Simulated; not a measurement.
**P_O (−1) in a 80-atom cell of Al2O3 (R-3c)**

How does the lattice of Al2O3 (R-3c) respond to P_O at charge −1, and which states lie at the filling edge? The model is a cell of 80 host atoms with 1 O taken out and 1 P put in.

Program: an electronic-structure code. Level of theory: plane-wave PAW DFT, PBEsol, PBE and LDA; relaxation and single points of a defect supercell at fixed charge in a uniform background. Results are calculated unless marked as measured.

Report form: the programs' logs are mostly left out.

**1. Starting point**

The cell holds 80 atoms: 32 Al, 47 O and 1 P. Its edges and angles: a = 10.280 Å, b = 10.280 Å, c = 10.280 Å, α = 55.3°, β = 55.3°, γ = 55.3°. It derives from Al2O3 (space group R-3c). Nearest the centre at fractional (0.625, 0.278, 0.472): P49 at 0.00 Å, Al2 at 1.86 Å, Al41 at 1.86 Å, Al53 at 1.97 Å, Al54 at 1.97 Å, O80 at 2.53 Å, O16 at 2.53 Å, O18 at 2.62 Å. The cell carries charge −1.

Coordinates:

Known beforehand: the electronic dielectric constant, (3.30, 3.30, 3.26), and the static one, (9.72, 9.72, 11.81), computed on the host (DFPT, PBEsol).

The cell's shortest repeat is 9.5 Å.

**2. Relaxation, PBEsol**

The atoms start from small random displacements, which break the site symmetry. Forces are taken at one point at (¼, ¼, ¼). The cell holds 1 electron more than the neutral one, with a uniform background that keeps it neutral on the whole.

qm1.relax/input.yaml reads:

```yaml
crystal:
  lattice:
    - [2.38693371, 1.37809682, 4.33826903]
    - [-2.38693371, 1.37809682, 4.33826903]
    - [0.0, -2.75619364, 4.33826903]
  atoms:
    - { symbol: Al, position: [0.64792089, 0.64792089, 0.64792089] }
    - { symbol: Al, position: [0.85207911, 0.85207911, 0.85207911] }
    - { symbol: Al, position: [0.14792089, 0.14792089, 0.14792089] }
    - { symbol: Al, position: [0.35207911, 0.35207911, 0.35207911] }
    - { symbol: O, position: [0.44414023, 0.05585977, 0.75] }
    - { symbol: O, position: [0.94414023, 0.25, 0.55585977] }
    - { symbol: O, position: [0.05585977, 0.75, 0.44414023] }
    - { symbol: O, position: [0.75, 0.44414023, 0.05585977] }
    - { symbol: O, position: [0.25, 0.55585977, 0.94414023] }
    - { symbol: O, position: [0.55585977, 0.94414023, 0.25] }
  supercell: [2, 2, 2]
  defects: [{ substitution: { at: 48, symbol: P } }]
total_charge: -1
basis:
  ecutwfc: 420
  xc_grid: 2
hamiltonian:
  xc: pbesol
kpoints:
  mp_grid: { grid: [1, 1, 1], shift: [0.25, 0.25, 0.25] }
scf:
  occupations: { method: fixed }
  max_iter: 100
output:
  forces: true
  charged_corrections: { epsilon: [3.3, 3.3, 3.26], static_epsilon: [9.72, 9.72, 11.81] }
relax:
  f_tol: 0.03
  max_steps: 80
  random_displacement: { seed: 5041 }
checkpoint:
  write: "../qm1.relax.run"
  compress: false
  write_wavefunctions: true
  write_every: 100000
```

Started as:

```console
dft run input.yaml --threads 2 --pin off --max-ram 3768MiB --backend cpu --events-out ev --progress --plain --runs-dir out
```

The job ended after 92 s (2 threads of Arm Neoverse V2, shared host; peak memory 1.4 GiB).

Step by step:

| step | energy less that of the first step (eV) | largest force component (eV/Å) |
| --- | --- | --- |
| 1 | 0.0000 | 11.5546 |
| 2 | -6.4910 | 3.4054 |
| 3 | -8.5552 | 0.5168 |
| 4 | -8.6648 | 0.3436 |
| 5 | -8.6732 | 0.0120 |
| 6 | -8.6732 | 0.0119 |

The atoms that moved most (Å, from the sites as typed, ahead of the random displacement, the mean shift of all atoms taken out):

| atom | dx | dy | dz | length |
| --- | --- | --- | --- | --- |
| Al41 | 0.126 | 0.256 | 0.073 | 0.294 |
| Al2 | -0.284 | 0.019 | -0.075 | 0.294 |
| O65 | 0.005 | 0.101 | 0.106 | 0.146 |
| O47 | -0.090 | 0.046 | -0.106 | 0.146 |
| O50 | -0.015 | 0.129 | 0.041 | 0.136 |
| O26 | -0.104 | 0.078 | -0.041 | 0.136 |
| O58 | 0.070 | 0.017 | 0.112 | 0.133 |
| O18 | -0.050 | -0.052 | -0.112 | 0.133 |

The largest force component ends at 0.0119 eV/Å, within the tolerance of 0.03 eV/Å. The energy fell by 8.67 eV, counted from the randomly displaced start.

Neighbours of P49 at the end:

| atom | distance (Å) |
| --- | --- |
| Al41 | 2.086 |
| Al2 | 2.086 |
| Al54 | 2.168 |
| Al53 | 2.169 |
| O16 | 2.753 |
| O80 | 2.753 |
| O58 | 2.787 |
| O18 | 2.788 |
| O65 | 2.792 |
| O47 | 2.792 |

**3. Single point**

This run also reports how far each state near the gap is spread.

qm1.point/input.yaml reads:

```yaml
crystal:
  checkpoint: "../qm1.relax.run"
  host: checkpoint
total_charge: -1
basis:
  ecutwfc: 420
  xc_grid: 2
hamiltonian:
  xc: pbesol
kpoints:
  mp_grid: { grid: [1, 1, 1], shift: [0.25, 0.25, 0.25] }
scf:
  occupations: { method: fixed }
  max_iter: 100
output:
  forces: true
  eigenvalues: true
  charged_corrections:
    epsilon: [3.3, 3.3, 3.26]
    static_epsilon: [9.72, 9.72, 11.81]
    defect_position: [0.625, 0.278073, 0.471927]
  eigenstates: { localisation: true }
  populations: true
  band_densities: [{ bands: [v1, v1] }, { bands: [c1, c1] }]
  write_density: true
  write_potential: true
  volumetric_format: npy
checkpoint:
  read: "../qm1.relax.run"
  write: "../qm1.point.run"
  compress: false
  write_wavefunctions: false
  write_every: 100000
```

Elapsed: 19 s, on 2 threads; peak memory 1.2 GiB.

From eigenstates.tsv, first k-point; energies on the run's zero. The participation number counts the atoms that a state is spread over, of 80; bands count from 0.

| spin | band | energy (eV) | occupation | participation | largest share on | share |
| --- | --- | --- | --- | --- | --- | --- |
| both | 186 | 7.544 | 2.00 | 44.8 | O39 | 0.04 |
| both | 187 | 7.564 | 2.00 | 23.3 | O58 | 0.11 |
| both | 188 | 7.634 | 2.00 | 19.5 | O80 | 0.13 |
| both | 189 | 9.643 | 2.00 | 5.4 | P49 | 0.39 |
| both | 190 | 10.133 | 2.00 | 4.9 | P49 | 0.42 |
| both | 191 | 10.730 | 2.00 | 3.7 | P49 | 0.51 |
| both | 192 | 14.134 | 0.00 | 78.1 | O38 | 0.02 |
| both | 193 | 15.555 | 0.00 | 77.0 | O38 | 0.02 |
| both | 194 | 16.194 | 0.00 | 26.1 | P49 | 0.11 |
| both | 195 | 16.292 | 0.00 | 31.0 | P49 | 0.10 |
| both | 196 | 16.388 | 0.00 | 52.6 | P49 | 0.06 |

Under PBEsol at one point at (¼, ¼, ¼), the highest filled state is spread over 4 of 80 atoms, and the lowest empty one, 3.40 eV above it, is spread over 78 of 80 atoms.

Valence electrons by atom (Löwdin), nearest atoms first, with the excess over far atoms of the same element, which can also hold differences between inequivalent host sites (the log counts sites from 0):

| atom | distance from the centre (Å) | electrons | excess |
| --- | --- | --- | --- |
| P49 | 0.13 | 5.564 | - |
| Al54 | 2.06 | 1.881 | 0.141 |
| Al53 | 2.08 | 1.881 | 0.141 |
| Al41 | 2.15 | 1.916 | 0.176 |
| Al2 | 2.15 | 1.916 | 0.176 |
| O16 | 2.64 | 6.793 | 0.007 |
| O80 | 2.64 | 6.793 | 0.007 |
| O58 | 2.75 | 6.793 | 0.007 |

Smooth density of the highest filled band in the bc plane at fractional x = 0.625, through the centre, with atoms of Al and P and O within 0.45 Å of it.

Ten steps, logarithmic in the rise over the least value, from '_' (0.00 Å⁻³) to '@' (0.35 Å⁻³), each cell a mean:
```
______________....________________________________________
________________....______________________________________
__________________________________________________________
__________________________________________________________
__________________________________________________________
__________________________________________________________
________....____....______________________________________
______..::------..::::..__________________________________
__....__::++****++--....__________________________________
__..----::==##%%%%**==..__________________________________
__..==++**==++%%@@%%##++::________________________________
____--**%%%%****@@@@@@##==::______________________________
__..::++##@@@@%%++%%@@%%**--______________....::..________
__::..::++%%@@@@%%==####**==..__..____________....________
__..::..::++##%%@@##====++==::__..________________________
______..__::++**####++::..::..____________________________
____________::--==++==--..________________________________
________________..::::::..________________________________
__________________________________________________________
____________________..____________________________________
__________________________________________________________
__________________________________________________________
__________________________________________________________
______________....________________________________________
```
Columns run along b (10.3 Å), rows up along c (10.3 Å). Atoms in or near the plane, at fractional coordinates: Al at (0.07, 0.08), Al at (0.18, 0.18), P at (0.29, 0.46), O at (0.28, 0.97), Al at (0.57, 0.07), Al at (0.68, 0.18), O at (0.78, 0.47), Al at (0.57, 0.57), Al at (0.67, 0.68), O at (0.78, 0.97).

Smooth density of the lowest empty band in the bc plane at fractional x = 0.625, through the centre, with atoms of Al and P and O within 0.45 Å of it.

Ten steps, logarithmic in the rise over the least value, from '0' (0.01 × 1e-2 Å⁻³) to '9' (3.79 × 1e-2 Å⁻³), each cell a mean:
```
23344259983233223454379952343
11134425874133111244336751233
21113442231244312124432321343
33223454323444432124444323344
44445554334444444445554334444
44455554322344444445553223444
33444444211234334444443111344
43333333211134444454444211244
44322222211245555555444421245
44320133211345555554334443455
54322245531245654553133244555
54323455553134554443478623455
32222454244212344444379962343
11111245434310122234347862232
21112223444310111123332321343
32233431122200123334443333444
44445553200000134555543334444
34455565311111234555553123444
33455555421233334555443111344
44455544421244544555444211134
44555554432245555555444421234
44454434443345555554334443445
54444134333445554443133344455
54444268842344444443378623445
```
Columns run along b (10.3 Å), rows up along c (10.3 Å). Atoms in or near the plane, at fractional coordinates: Al at (0.07, 0.08), Al at (0.18, 0.18), P at (0.29, 0.46), O at (0.28, 0.97), Al at (0.57, 0.07), Al at (0.68, 0.18), O at (0.78, 0.47), Al at (0.57, 0.57), Al at (0.67, 0.68), O at (0.78, 0.97).

Valence density in the bc plane at fractional x = 0.625, through the centre, with atoms of Al and P and O within 0.45 Å of it. It is the smooth field of the valence electrons, not physical close to the nuclei.

Ten steps, logarithmic in the rise over the least value, from '0' (0.1 e/Å³) to '9' (6.8 e/Å³), each cell a mean:
```
44322479985201344322589974102
45532247886311355431258985202
24442113455310245531024564200
12332100122210023432000222100
01222111111000012222111100000
11111123332100112211123321000
12221013454311122210024443111
22222112355432222221013454321
12222332233432222222112344321
01223444322222101223333222221
10134455542111100124566410011
32124554453201221124689741012
44323454134311234323589974113
45432344334431234431358875212
34542123445431124432124554201
13332101234431012332100222100
01222111112221001222111110000
12221112221000011111123321000
22221013343200112210024553211
22222002344321122221013455322
22222211234332122222112344432
01122343222222101123333222221
10013566531011100024566410011
32113589863001222124689741002
```
Columns run along b (10.3 Å), rows up along c (10.3 Å). Atoms in or near the plane, at fractional coordinates: Al at (0.07, 0.08), Al at (0.18, 0.18), P at (0.29, 0.46), O at (0.28, 0.97), Al at (0.57, 0.07), Al at (0.68, 0.18), O at (0.78, 0.47), Al at (0.57, 0.57), Al at (0.67, 0.68), O at (0.78, 0.97).

**4. Single point on the relaxed structure, PBE**

PBE on the same structure is run to see how far the result rests on the functional, though not on the errors that semilocal functionals share.

qm1.pbe/input.yaml reads:

```yaml
crystal:
  checkpoint: "../qm1.relax.run"
  host: checkpoint
total_charge: -1
basis:
  ecutwfc: 420
  xc_grid: 2
hamiltonian:
  xc: pbe
kpoints:
  mp_grid: { grid: [1, 1, 1], shift: [0.25, 0.25, 0.25] }
scf:
  occupations: { method: fermi_dirac, width: 0.01 }
  max_iter: 100
output:
  forces: true
  eigenvalues: true
  charged_corrections:
    epsilon: [3.3, 3.3, 3.26]
    static_epsilon: [9.72, 9.72, 11.81]
    defect_position: [0.625, 0.278073, 0.471927]
checkpoint:
  read: "../qm1.relax.run"
  write: "../qm1.pbe.run"
  compress: false
  write_wavefunctions: false
  write_every: 100000
```

Wall time 30 s (2 threads); peak memory 1.3 GiB; 58 s of CPU time.

Under PBE at one point at (¼, ¼, ¼) the largest force component on this structure is 0.08 eV/Å. Filled and empty levels lie 3.51 eV apart, against 3.40 eV under PBEsol at the same k-points.

**5. Levels and charges at this geometry, LDA**

LDA on the same structure is run to see how far the result rests on the functional, though not on the errors that semilocal functionals share. This run also reports how far each state near the gap is spread.

qm1.lda/input.yaml, as its differences from qm1.pbe/input.yaml of step 4:

```diff
@@ -8,3 +8,3 @@
 hamiltonian:
-  xc: pbe
+  xc: lda
 kpoints:
@@ -21,5 +21,10 @@
     defect_position: [0.625, 0.278073, 0.471927]
+  eigenstates: { localisation: true }
+  populations: true
+  band_densities: [{ bands: [v1, v1] }, { bands: [c1, c1] }]
+  write_density: true
+  write_potential: true
+  volumetric_format: npy
 checkpoint:
-  read: "../qm1.relax.run"
-  write: "../qm1.pbe.run"
+  write: "../qm1.lda.run"
   compress: false
```

Run time: 36 s. Hardware: 2 threads; peak memory 1.2 GiB; 72 s of CPU time.

Under LDA at one point at (¼, ¼, ¼) the largest force component on this structure is 0.09 eV/Å.

Under LDA at one point at (¼, ¼, ¼), the highest filled state is spread over 4 of 80 atoms, and the lowest empty one, 3.38 eV above it, is spread over 78 of 80 atoms.

Smooth density of the highest filled band in the bc plane at fractional x = 0.625, through the centre, with atoms of Al and P and O within 0.45 Å of it.

Ten steps, logarithmic in the rise over the least value, from '0' (0.00 Å⁻³) to '9' (0.36 Å⁻³), each cell a mean:
```
00000001100000000000000000000
00000000110000000000000000000
00000000000000000000000000000
00000000000000000000000000000
00000000000000000000000000000
00000000000000000000000000000
00001100110000000000000000000
00012333122100000000000000000
01102566531100000000000000000
01332478864100000000000000000
01456458987520000000000000000
00368866999742000000000000000
01257998589863000000001200000
02125899847764101000000110000
01212578974454200000000000000
00010256775212100000000000000
00000023454310000000000000000
00000000122210000000000000000
00000000000000000000000000000
00000000001000000000000000000
00000000000000000000000000000
00000000000000000000000000000
00000000000000000000000000000
00000001100000000000000000000
```
Columns run along b (10.3 Å), rows up along c (10.3 Å). Atoms in or near the plane, at fractional coordinates: Al at (0.07, 0.08), Al at (0.18, 0.18), P at (0.29, 0.46), O at (0.28, 0.97), Al at (0.57, 0.07), Al at (0.68, 0.18), O at (0.78, 0.47), Al at (0.57, 0.57), Al at (0.67, 0.68), O at (0.78, 0.97).

From the caveats of place-levels on the PBEsol run of this state at one point at (¼, ¼, ¼), each cut to its opening words:

- charge −1: how wide its charge is, is not read beside other atoms or cores, and a band state would take no correction
- charge −1: its displacements don't fall off away from the defect: farther atoms stand 0.019 Å off the host's places

**6. What came out**

* charge: −1
* total moment: none, the run has no spin polarisation
* energy gained in the first finished relaxation of this state as set up: 8.67 eV, from the randomly displaced start
* largest displacement from the ideal sites (PBEsol): 0.29 Å
* neighbours of P49 (PBEsol): Al 2.09, Al 2.09, Al 2.17, Al 2.17, O 2.75, O 2.75, O 2.79, O 2.79, O 2.79, O 2.79 Å
* correction by place-levels, image charge and alignment (PBEsol): 0.08 eV
* move of P49 off its site: 0.13 Å
* highest filled state at the first k-point (PBEsol, one point at (¼, ¼, ¼)): spread over 4 of 80 atoms
* lowest empty state at the first k-point (PBEsol, one point at (¼, ¼, ¼)): 3.40 eV above it, spread over 78 of 80 atoms
* highest filled state at the first k-point (LDA, one point at (¼, ¼, ¼)): spread over 4 of 80 atoms
* lowest empty state at the first k-point (LDA, one point at (¼, ¼, ¼)): 3.38 eV above it, spread over 78 of 80 atoms

At charge −1 the cell relaxes by 8.67 eV from its start (a figure that depends in part on that start) in its first finished relaxation; after the last one (PBEsol) atoms stand up to 0.29 Å from the ideal sites; at the first k-point (PBEsol, one point at (¼, ¼, ¼)) the highest filled state is spread over 4 of 80 atoms and the lowest empty one lies 3.40 eV above it. place-levels (PBEsol) holds charge −1 at 0 μB, and puts (0/−1) at 3.29 eV above the valence top, with a gap of 6.03 eV. The energy fell by 8.673 eV from the randomly displaced start; against the sites as typed, Al41 ends farthest off, by 0.29 Å, once the mean shift is taken out. Keep in mind (PBEsol results): one k-point off the zone centre stands for the whole zone; PBEsol makes the gap too small and tends to spread out bound carriers.

[Logs are printed without paths, hosts, clocks, repeated set-up lines and the standing remarks that a program may print on its own settings, such as how far it seeks lower states.]

[Hosts, paths, dates, database ids (printed as entryN), source tags and the programs' standing remarks are cut or masked in the printed files.]

[A defect's name tells the site on which it was built; relaxed atoms can leave that site.]

[For some hosts the program warned that the k-mesh of the response run may be too coarse for force constants and the static dielectric constant; such warnings are not shown here.]
